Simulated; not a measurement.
# TlBr: valence-band photoemission

What would valence photoemission of TlBr look like, and what sets its shape?

Calculated with an electronic-structure code; DFT, PBE, plane-wave PAW, default files, scalar-relativistic, in the first sound run; inputs show where later runs differ.

This is a report of a sequence of runs, with most program output left out.

### 1. The starting structure

It takes space group Pm-3m (No. 221, cubic). The conventional cell has a = 3.980 Å, b = 3.980 Å, c = 3.980 Å, α = 90.00°, β = 90.00°, γ = 90.00°. Nearest to Tl lie 8 Br at 3.45 Å. Br has 8 Tl at 3.45 Å nearest. Farther neighbours and most contacts between anions are not listed.

### 2. The base run

First the ground state, then the DOS by atom and shell, which the cross sections turn into spectra. The DOS is taken on a denser mesh than the density.

Contents of input.yaml:

```yaml
crystal:
  lattice:
    - [3.98, 0.0, 0.0]
    - [0.0, 3.98, 0.0]
    - [0.0, 0.0, 3.98]
  atoms:
    - { symbol: Tl, position: [0.0, 0.0, 0.0] }
    - { symbol: Br, position: [0.5, 0.5, 0.5] }
kpoints:
  mp_grid: { grid: [8, 8, 8] }
  band_path:
    path:
      - [[0.0, 0.0, 0.0], [0.0, 0.5, 0.0], [0.5, 0.5, 0.0], [0.0, 0.0, 0.0], [0.5, 0.5, 0.5], [0.0, 0.5, 0.0]]
      - [[0.5, 0.5, 0.5], [0.5, 0.5, 0.0]]
    npoints: 15
scf:
  occupations: { method: fermi_dirac, width: 0.02 }
  n_extra_bands: 8
hamiltonian:
  xc: pbe
  pseudopotentials: { kind: paw }
output:
  forces: true
  stress: true
  dos:
    projected: true
    de: 0.05
    e_range: [-36, 12]
    nscf_kmesh: { grid: [12, 12, 12] }
  fatbands: true
```

Started as:

```bash
dft run input.yaml --threads 2 --pin off --max-ram 4096MiB --backend cpu --events-out ev --progress --plain --runs-dir out
```

It took 3.9 s on 2 threads of Arm Neoverse V2, shared host; peak memory 0.32 GiB; 7.5 s of CPU time.

Numbers from this step:

```
free energy                                    : -14228.9940 eV
Fermi energy                                   : 6.083 eV
symmetry operations                            : 48
pressure                                       : 1.229 GPa
gap on the k-mesh                              : 1.856 eV
zero of energy                                 : valence-band maximum
share of occupied states in no projected shell : 0.0014 of the occupied states in the window
gap on the path                                : 1.855 eV
least direct gap on the path                   : 1.855 eV
valence top on path                            : 0 eV
```

The electronic bands at the labelled points (eV, zero at the valence-band maximum; v1 is the highest filled band, c1 the lowest empty one):

| point | v4 | v3 | v2 | v1 | c1 | c2 | c3 |
| --- | --- | --- | --- | --- | --- | --- | --- |
| Γ | -4.64 | -1.31 | -1.31 | -1.31 | 7.01 | 7.01 | 7.23 |
| 0.47 of the way | -5.05 | -1.10 | -1.10 | -0.98 | 4.30 | 6.56 | 6.56 |
| X | -5.54 | -0.81 | -0.81 | 0.00 | 1.86 | 5.76 | 5.76 |
| 0.47 of the way | -5.07 | -2.00 | -0.99 | -0.77 | 3.26 | 5.15 | 6.31 |
| M | -3.74 | -2.94 | -2.94 | -0.72 | 4.87 | 4.87 | 7.38 |
| 0.47 of the way | -4.96 | -2.27 | -0.90 | -0.44 | 3.55 | 5.37 | 6.49 |
| Γ | -4.64 | -1.31 | -1.31 | -1.31 | 7.01 | 7.01 | 7.23 |
| 0.47 of the way | -4.80 | -1.81 | -1.81 | -0.44 | 4.68 | 4.68 | 4.81 |
| R | -2.75 | -1.93 | -1.93 | -1.93 | 2.14 | 2.14 | 2.14 |
| 0.53 of the way | -4.60 | -2.02 | -1.38 | -1.29 | 3.63 | 3.65 | 6.07 |
| X | -5.54 | -0.81 | -0.81 | 0.00 | 1.86 | 5.76 | 5.76 |
| jump to R | -2.75 | -1.93 | -1.93 | -1.93 | 2.14 | 2.14 | 2.14 |
| 0.47 of the way | -3.29 | -2.45 | -2.45 | -1.45 | 3.28 | 3.28 | 3.90 |
| M | -3.74 | -2.94 | -2.94 | -0.72 | 4.87 | 4.87 | 7.38 |

Of the projections kept (Tl s, Tl p, Tl d, Br s, Br p, not projected), the largest for each band there; the rest of the weight can lie on other orbitals:

| point | v4 | v3 | v2 | v1 | c1 | c2 | c3 |
| --- | --- | --- | --- | --- | --- | --- | --- |
| Γ | Tl s 0.91 | Br p 0.92 | Br p 0.92 | Br p 0.92 | not projected 1.00 | not projected 1.00 | Tl p 0.91 |
| X | Tl s 0.67 | Br p 0.99 | Br p 0.99 | Br p 0.67 | Tl p 0.79 | Tl p 0.93 | Tl p 0.93 |
| M | Tl s 0.99 | Br p 0.70 | Br p 0.70 | Br p 1.00 | Tl p 0.69 | Tl p 0.69 | Tl p 0.99 |
| Γ | Tl s 0.91 | Br p 0.92 | Br p 0.92 | Br p 0.92 | not projected 1.00 | not projected 1.00 | Tl p 0.91 |
| R | Tl s 1.00 | Br p 0.98 | Br p 0.98 | Br p 0.98 | Tl p 0.99 | Tl p 0.99 | Tl p 0.99 |
| X | Tl s 0.67 | Br p 0.99 | Br p 0.99 | Br p 0.67 | Tl p 0.79 | Tl p 0.93 | Tl p 0.93 |

The DOS has structure finer than the step of the table below, so its rows give means over 2 eV, whole bins alone (the curve runs from -15.2 to 12.0 eV). Peaks (eV: height): total -10.0: 71.3; Tl 5d -10.0: 70.9; Br 4p -5.0: 0.596, -2.2: 2.22, -1.0: 3.44, -0.4: 1.92; Tl 6s -5.0: 2.02, -0.4: 0.527; Tl 6p -13.5: 0.967, -2.2: 0.513, 3.7: 1.86, 6.3: 2.58.

Table of DOS by E, zero at the valence-band maximum; means over each step; values in states/eV/cell:

```csv
E (eV),total,Tl 5d,Br 4p,Tl 6s,Tl 6p,Br 4s
-14,1.00,0.00824,5.9e-4,0.00577,0.0959,0.889
-12,0,0,0,0,0,0
-10,5.00,4.97,0.0108,0.00159,0.00379,0.00862
-8,0,0,0,0,0,0
-6,0.288,0.00140,0.0707,0.193,0.0160,0.00620
-4,0.707,0.00188,0.133,0.487,0.0720,0.0121
-2,2.12,0.00876,1.72,0.136,0.244,0.00972
0,0.883,0.00177,0.732,0.124,0.0190,0.00213
2,0.195,1.7e-4,0.0156,0.00258,0.159,0.0122
4,1.47,0.00167,0.202,0.0281,1.12,0.0507
6,1.32,9.1e-4,0.0968,0.0182,1.12,0.00581
8,0.691,0,0.00377,2.0e-4,0.0303,2.4e-4
10,1.29,0,0.00527,0.00102,0.0177,8.9e-4
```

This run's widths, added to any smearing of the DOS itself: Gaussian 0.3 eV, Lorentzian 0.2 eV. Intensity against binding energy, zero at the valence-band maximum; values in % of the maximum within 13 eV:

```
binding energy (eV)  150 eV  1486.7 eV  2150 eV  5414.7 eV
                 -1   0.112     0.0819   0.0719     0.0661
                  0   0.771      0.543    0.466      0.429
                  1    6.97       4.82     4.03       3.31
                  2    4.89       3.42     2.90       2.49
                  3   0.679      0.500    0.446      0.469
                  4   0.772      0.619    0.614      0.917
                  5    2.44       1.85     1.83       2.76
                  6   0.221      0.192    0.189      0.220
                  7   0.244      0.231    0.229      0.237
                  8   0.493      0.481    0.480      0.484
                  9    1.97       1.96     1.96       1.97
                 10    99.0       99.0     99.0       99.0
                 11    1.93       1.90     1.90       1.91
                 12   0.636      0.536    0.534      0.567
                 13    3.02       1.45     1.43       1.95
                 14    1.83      0.872    0.862       1.18
                 15   0.232      0.144    0.142      0.172
```

Maxima picked by a test of local sharpness, so broad peaks and shoulders can be missing; peaks within 0.45 eV of a curve's cut are left out. Valence peaks, by row:

| photon energy (eV) | binding energy (eV) | height (% of the maximum within 13 eV) | main shell | its share (%) |
| --- | --- | --- | --- | --- |
| 150 | 13.47 | 18.27 | Br 4s | 97.79 |
| 150 | 9.972 | 100 | Tl 5d | 99.66 |
| 150 | 1.072 | 7.077 | Br 4p | 94.52 |
| 1487 | 13.47 | 8.167 | Br 4s | 94.65 |
| 1487 | 9.972 | 100 | Tl 5d | 99.82 |
| 1487 | 1.072 | 4.895 | Br 4p | 92.93 |
| 2150 | 13.47 | 8.059 | Br 4s | 94.37 |
| 2150 | 9.972 | 100 | Tl 5d | 99.83 |
| 2150 | 1.072 | 4.097 | Br 4p | 90.96 |
| 5415 | 13.47 | 11.41 | Br 4s | 94.98 |
| 5415 | 9.972 | 100 | Tl 5d | 99.79 |

Shapes are the site's partial DOS without matrix elements, which overweights lines from ligand s bands. The intensity by emission energy less the core level's binding energy, zero at the valence-band maximum; read off at these points; values in % of the unpolarised maximum:

```csv
emission energy less the core level's binding energy (eV),Br K-beta valence,Br L3-N1
-15.00,1.21,11.7
-14.50,1.32,22.8
-14.00,1.44,53.5
-13.50,1.58,99.3
-13.00,1.73,63.2
-12.50,1.91,26.5
-12.00,2.13,13.1
-11.50,2.41,7.72
-11.00,2.76,5.17
-10.50,3.19,3.99
-10.00,3.62,3.55
-9.50,3.99,2.56
-9.00,4.40,1.82
-8.50,4.98,1.42
-8.00,5.80,1.17
-7.50,6.95,1.01
-7.00,8.55,0.921
-6.50,10.8,0.910
-6.00,14.1,1.05
-5.50,18.4,1.59
-5.00,22.9,2.38
-4.50,27.1,1.79
-4.00,32.4,1.06
-3.50,41.1,0.770
-3.00,55.1,0.749
-2.50,73.2,0.961
-2.00,90.2,1.16
-1.50,99.5,1.06
-1.40,99.9,1.01
-1.00,96.3,0.824
-0.50,80.5,0.629
0.00,59.7,0.429
0.50,41.7,0.300
1.00,29.2,0.238
```

Sums over each group's atoms; left-over states aren't shared out by site. Site centres, by row:

```csv
group,element,shell,occupied states,centre of occupied part (eV),centre up to the window's top (eV)
Tl1,Tl,6s,1.894,-3.75,-3.306
Tl1,Tl,6p,0.9016,-4.962,3.42
Tl1,Tl,5d,9.994,-9.975,-9.966
Br2,Br,4s,1.856,-13.1,-11.9
Br2,Br,4p,5.326,-1.697,-0.9944
```

Window up to 12.0 eV. Shell moments, by row:

```
element  shell  occupied states an atom  centre of occupied part (eV)  rms width of occupied part (eV)  centre up to the window's top (eV)  rms width up to the window's top (eV)
     Tl     6s                    1.894                         -3.75                            1.859                              -3.306                                   2.66
     Tl     6p                   0.9016                        -4.962                            4.622                                3.42                                  4.239
     Tl     5d                    9.994                        -9.975                           0.4347                              -9.966                                 0.5592
     Br     4s                    1.856                         -13.1                            1.796                               -11.9                                  4.693
     Br     4p                    5.326                        -1.697                             1.22                             -0.9944                                  2.366
```

Broadened DOS, unweighted empty DOS against E, zero at the valence-band maximum; read off at these points:

```
E (eV)  broadened DOS, unweighted empty DOS (states/eV/cell)
 -0.95                                                     0
 -0.65                                                     0
 -0.25                                                     0
 -0.05                                                     0
  0.05                                                     0
  0.35                                                     0
  0.75                                                     0
  1.05                                                     0
  1.35                                                6.3e-5
  1.75                                               0.00800
  2.05                                                0.0753
  2.45                                                 0.351
  2.75                                                 0.611
  3.05                                                 0.945
  3.45                                                  1.73
  3.65                                                  2.00
  3.75                                                  1.99
  4.05                                                  1.55
  4.45                                                  1.19
  4.75                                                  1.28
  5.05                                                  1.34
  5.45                                                  1.24
  5.75                                                  1.30
  6.05                                                  1.80
  6.25                                                  2.04
  6.45                                                  1.67
  6.75                                                 0.662
  7.05                                                 0.207
  7.45                                                 0.157
  7.75                                                 0.360
  8.05                                                 0.697
  8.45                                                  1.18
  8.65                                                  1.34
  8.75                                                  1.34
  9.15                                                 0.908
  9.45                                                 0.685
  9.75                                                 0.620
 10.15                                                 0.823
 10.45                                                  1.59
 10.75                                                  2.74
 10.95                                                  3.02
 11.15                                                  2.72
 11.45                                                  1.99
```

Recipe: projected DOS times atomic cross section and asymmetry factor (linear light, 30° from the polarisation), occupied states only, Fermi edge at 77 K, a Lorentzian width of 0.2 eV growing by 0 eV per eV of binding energy, and a resolution of 0.3 eV. Curves are cut 10 eV under the photon energy, above any shell that the free atom's threshold puts out of reach, or at the lower edge of the window: 15.2 eV at 150 eV, 15.2 eV at 1486.7 eV, 15.2 eV at 2150 eV and 15.2 eV at 5414.7 eV. Matrix elements of the solid and inelastic losses aren't modelled, nor non-dipole terms, which matter above 3 keV.

Share of each shell in the spectrum's area (%), by photon energy:

```csv
shell,150 eV,1486.7 eV,2150 eV,5414.7 eV
Tl 6s,2.2,2.2,2.5,4.7
Tl 5d,67.7,78.0,79.7,77.3
Br 4s,14.0,7.0,7.0,9.7
Br 4p,15.8,12.4,10.3,7.4
```

At this level the gap is 1.86 eV on the path.

### 3. With spin–orbit coupling

This step: DFT, PBE, plane-wave PAW, default files, with spin-orbit coupling.

Spin–orbit coupling splits and shifts levels of heavy atoms, so the bands are solved again with spinors.

Changes to input.yaml since step 2:

```diff
@@ -17,6 +17,6 @@
   occupations: { method: fermi_dirac, width: 0.02 }
-  n_extra_bands: 8
+  n_extra_bands: 16
 hamiltonian:
   xc: pbe
-  pseudopotentials: { kind: paw }
+  pseudopotentials: { kind: paw_fr }
 output:
@@ -29,2 +29,6 @@
     nscf_kmesh: { grid: [12, 12, 12] }
+    method: { smearing: { sigma: 0.08, scheme: gaussian } }
   fatbands: true
+magnetization:
+  noncollinear: true
+  spin_orbit: true
```

The job ended after 37 s (2 threads; peak memory 0.47 GiB).

Numbers from this step:

```yaml
free_energy: -14265.0202 eV
fermi_energy: 5.815 eV
pressure: 1.047 GPa
gap_on_the_k_mesh: 1.245 eV
gap_on_the_path: 1.245 eV
least_direct_gap_on_the_path: 1.647 eV
```

The electronic bands at the labelled points (eV, zero at the valence-band maximum; v1 is the highest filled band, c1 the lowest empty one):

```
          point     v4     v3     v2     v1    c1    c2    c3    c4
              Γ  -1.19  -1.19  -1.19  -1.19  5.64  5.64  6.99  6.99
0.47 of the way  -0.98  -0.98  -0.91  -0.91  3.93  3.93  6.00  6.00
              X  -0.69  -0.69   0.00   0.00  1.65  1.65  5.14  5.14
0.47 of the way  -1.09  -1.09  -0.76  -0.76  3.01  3.01  4.94  4.94
              M  -2.97  -2.97  -0.78  -0.78  4.19  4.19  5.11  5.11
0.47 of the way  -0.98  -0.98  -0.44  -0.44  3.25  3.25  5.17  5.17
              Γ  -1.19  -1.19  -1.19  -1.19  5.64  5.64  6.99  6.99
0.47 of the way  -1.72  -1.72  -0.48  -0.48  3.72  3.72  5.03  5.03
              R  -1.85  -1.85  -1.85  -1.85  1.25  1.25  2.44  2.44
0.53 of the way  -1.48  -1.48  -1.26  -1.26  3.01  3.01  3.92  3.92
              X  -0.69  -0.69   0.00   0.00  1.65  1.65  5.14  5.14
      jump to R  -1.85  -1.85  -1.85  -1.85  1.25  1.25  2.44  2.44
0.47 of the way  -2.45  -2.45  -1.48  -1.48  2.55  2.55  3.53  3.53
              M  -2.97  -2.97  -0.78  -0.78  4.19  4.19  5.11  5.11
```

Of the projections kept (Tl s, Tl p, Tl d, Br s, Br p, not projected), the largest for each band there; the rest of the weight can lie on other orbitals:

```
point         v4         v3         v2         v1         c1         c2                  c3                  c4
    Γ  Br p 0.92  Br p 0.92  Br p 0.92  Br p 0.92  Tl p 0.90  Tl p 0.90  not projected 1.00  not projected 1.00
    X  Br p 0.99  Br p 0.99  Br p 0.68  Br p 0.68  Tl p 0.81  Tl p 0.81           Tl p 0.93           Tl p 0.93
    M  Br p 0.68  Br p 0.68  Br p 0.99  Br p 0.99  Tl p 0.69  Tl p 0.69           Tl p 0.71           Tl p 0.71
    Γ  Br p 0.92  Br p 0.92  Br p 0.92  Br p 0.92  Tl p 0.90  Tl p 0.90  not projected 1.00  not projected 1.00
    R  Br p 0.98  Br p 0.98  Br p 0.98  Br p 0.98  Tl p 0.99  Tl p 0.99           Tl p 0.99           Tl p 0.99
    X  Br p 0.99  Br p 0.99  Br p 0.68  Br p 0.68  Tl p 0.81  Tl p 0.81           Tl p 0.93           Tl p 0.93
```

Side by side:

```csv
quantity,this run,base run,difference
gap on the path (eV),1.2447,1.8555,-0.611
least direct gap on the path (eV),1.6466,1.8555,-0.209
gap on the k-mesh (eV),1.2447,1.8555,-0.611
```

The two runs differ clearly in the gap on the k-mesh: 1.24 eV against 1.86 eV.

### 4. A hybrid functional

This step: DFT, PBE0, plane-wave PAW, default files, scalar-relativistic.

Exact exchange corrects much of the semilocal gap error, at a far higher cost.

Contents of input.yaml:

```yaml
crystal:
  lattice:
    - [3.98, 0.0, 0.0]
    - [0.0, 3.98, 0.0]
    - [0.0, 0.0, 3.98]
  atoms:
    - { symbol: Tl, position: [0.0, 0.0, 0.0] }
    - { symbol: Br, position: [0.5, 0.5, 0.5] }
kpoints:
  mp_grid: { grid: [6, 6, 6] }
scf:
  occupations: { method: fermi_dirac, width: 0.02 }
  n_extra_bands: 8
hamiltonian:
  xc: pbe0
  pseudopotentials: { kind: paw }
output:
  forces: true
  dos:
    projected: true
    de: 0.05
    e_range: [-36, 12]
    method: { smearing: { sigma: 0.15, scheme: gaussian } }
```

Run time: 15 s. Hardware: 2 threads; peak memory 2.2 GiB.

This step gave:

```
free energy       : -14231.3232 eV
Fermi energy      : 5.909 eV
gap on the k-mesh : 3.166 eV
```

This run's widths, added to any smearing of the DOS itself: Gaussian 0.45 eV, Lorentzian 0.1 eV plus 0.05 an eV of depth. The intensity by binding energy, zero at the valence-band maximum; values in % of the maximum within 13 eV:

```csv
binding energy (eV),100 eV,600 eV,1486.7 eV,5414.7 eV
-1,0.121,0.370,0.216,0.194
0,0.312,2.47,1.15,0.966
1,1.54,17.5,7.58,5.42
2,1.95,21.2,9.27,6.73
3,1.04,9.78,4.40,3.33
4,0.504,2.39,1.34,1.69
5,0.994,5.56,3.07,4.25
6,0.831,3.23,1.90,2.43
7,0.792,1.09,0.918,0.972
8,1.27,1.43,1.33,1.36
9,2.50,2.63,2.55,2.57
10,7.19,7.31,7.23,7.26
11,55.7,55.8,55.7,55.7
12,42.8,43.0,42.8,42.9
13,6.46,7.13,6.67,6.86
14,3.52,6.46,4.43,5.29
15,5.41,15.4,8.51,11.4
16,1.47,3.27,2.03,2.56
17,0.694,1.21,0.856,1.01
```

Spectra as before, but with a recipe of its own (widths, and in some runs the light), which changes peak heights and what is resolved: Gaussian 0.45 eV, Lorentzian 0.1 eV plus 0.05 times the binding energy, linear light, analyser at 0°, Fermi edge at 77 K; some photon energies differ too.

Side by side:

| quantity | this run | base run | difference |
| --- | --- | --- | --- |
| gap on the k-mesh (eV) | 3.1656 | 1.8555 | 1.31 |

One result that differs is the gap on the k-mesh, 3.17 eV against 1.86 eV.

[end of part 1 of 2]

[Logs are printed without paths, hosts, clocks, repeated set-up lines and the standing remarks that a program may print on its own settings, such as how far it seeks lower states.]

[Hosts, paths, dates, database ids (printed as entryN), source tags and the programs' standing remarks are cut or masked in the printed files.]

[Maps of the electrostatic potential energy from the program leave out the sawtooth potential of an applied field or a dipole correction, so their vacuum need not be flat; work functions include it.]

[Peak lists hold at most the 14 tallest peaks of each spectrum; further lines can be left out.]
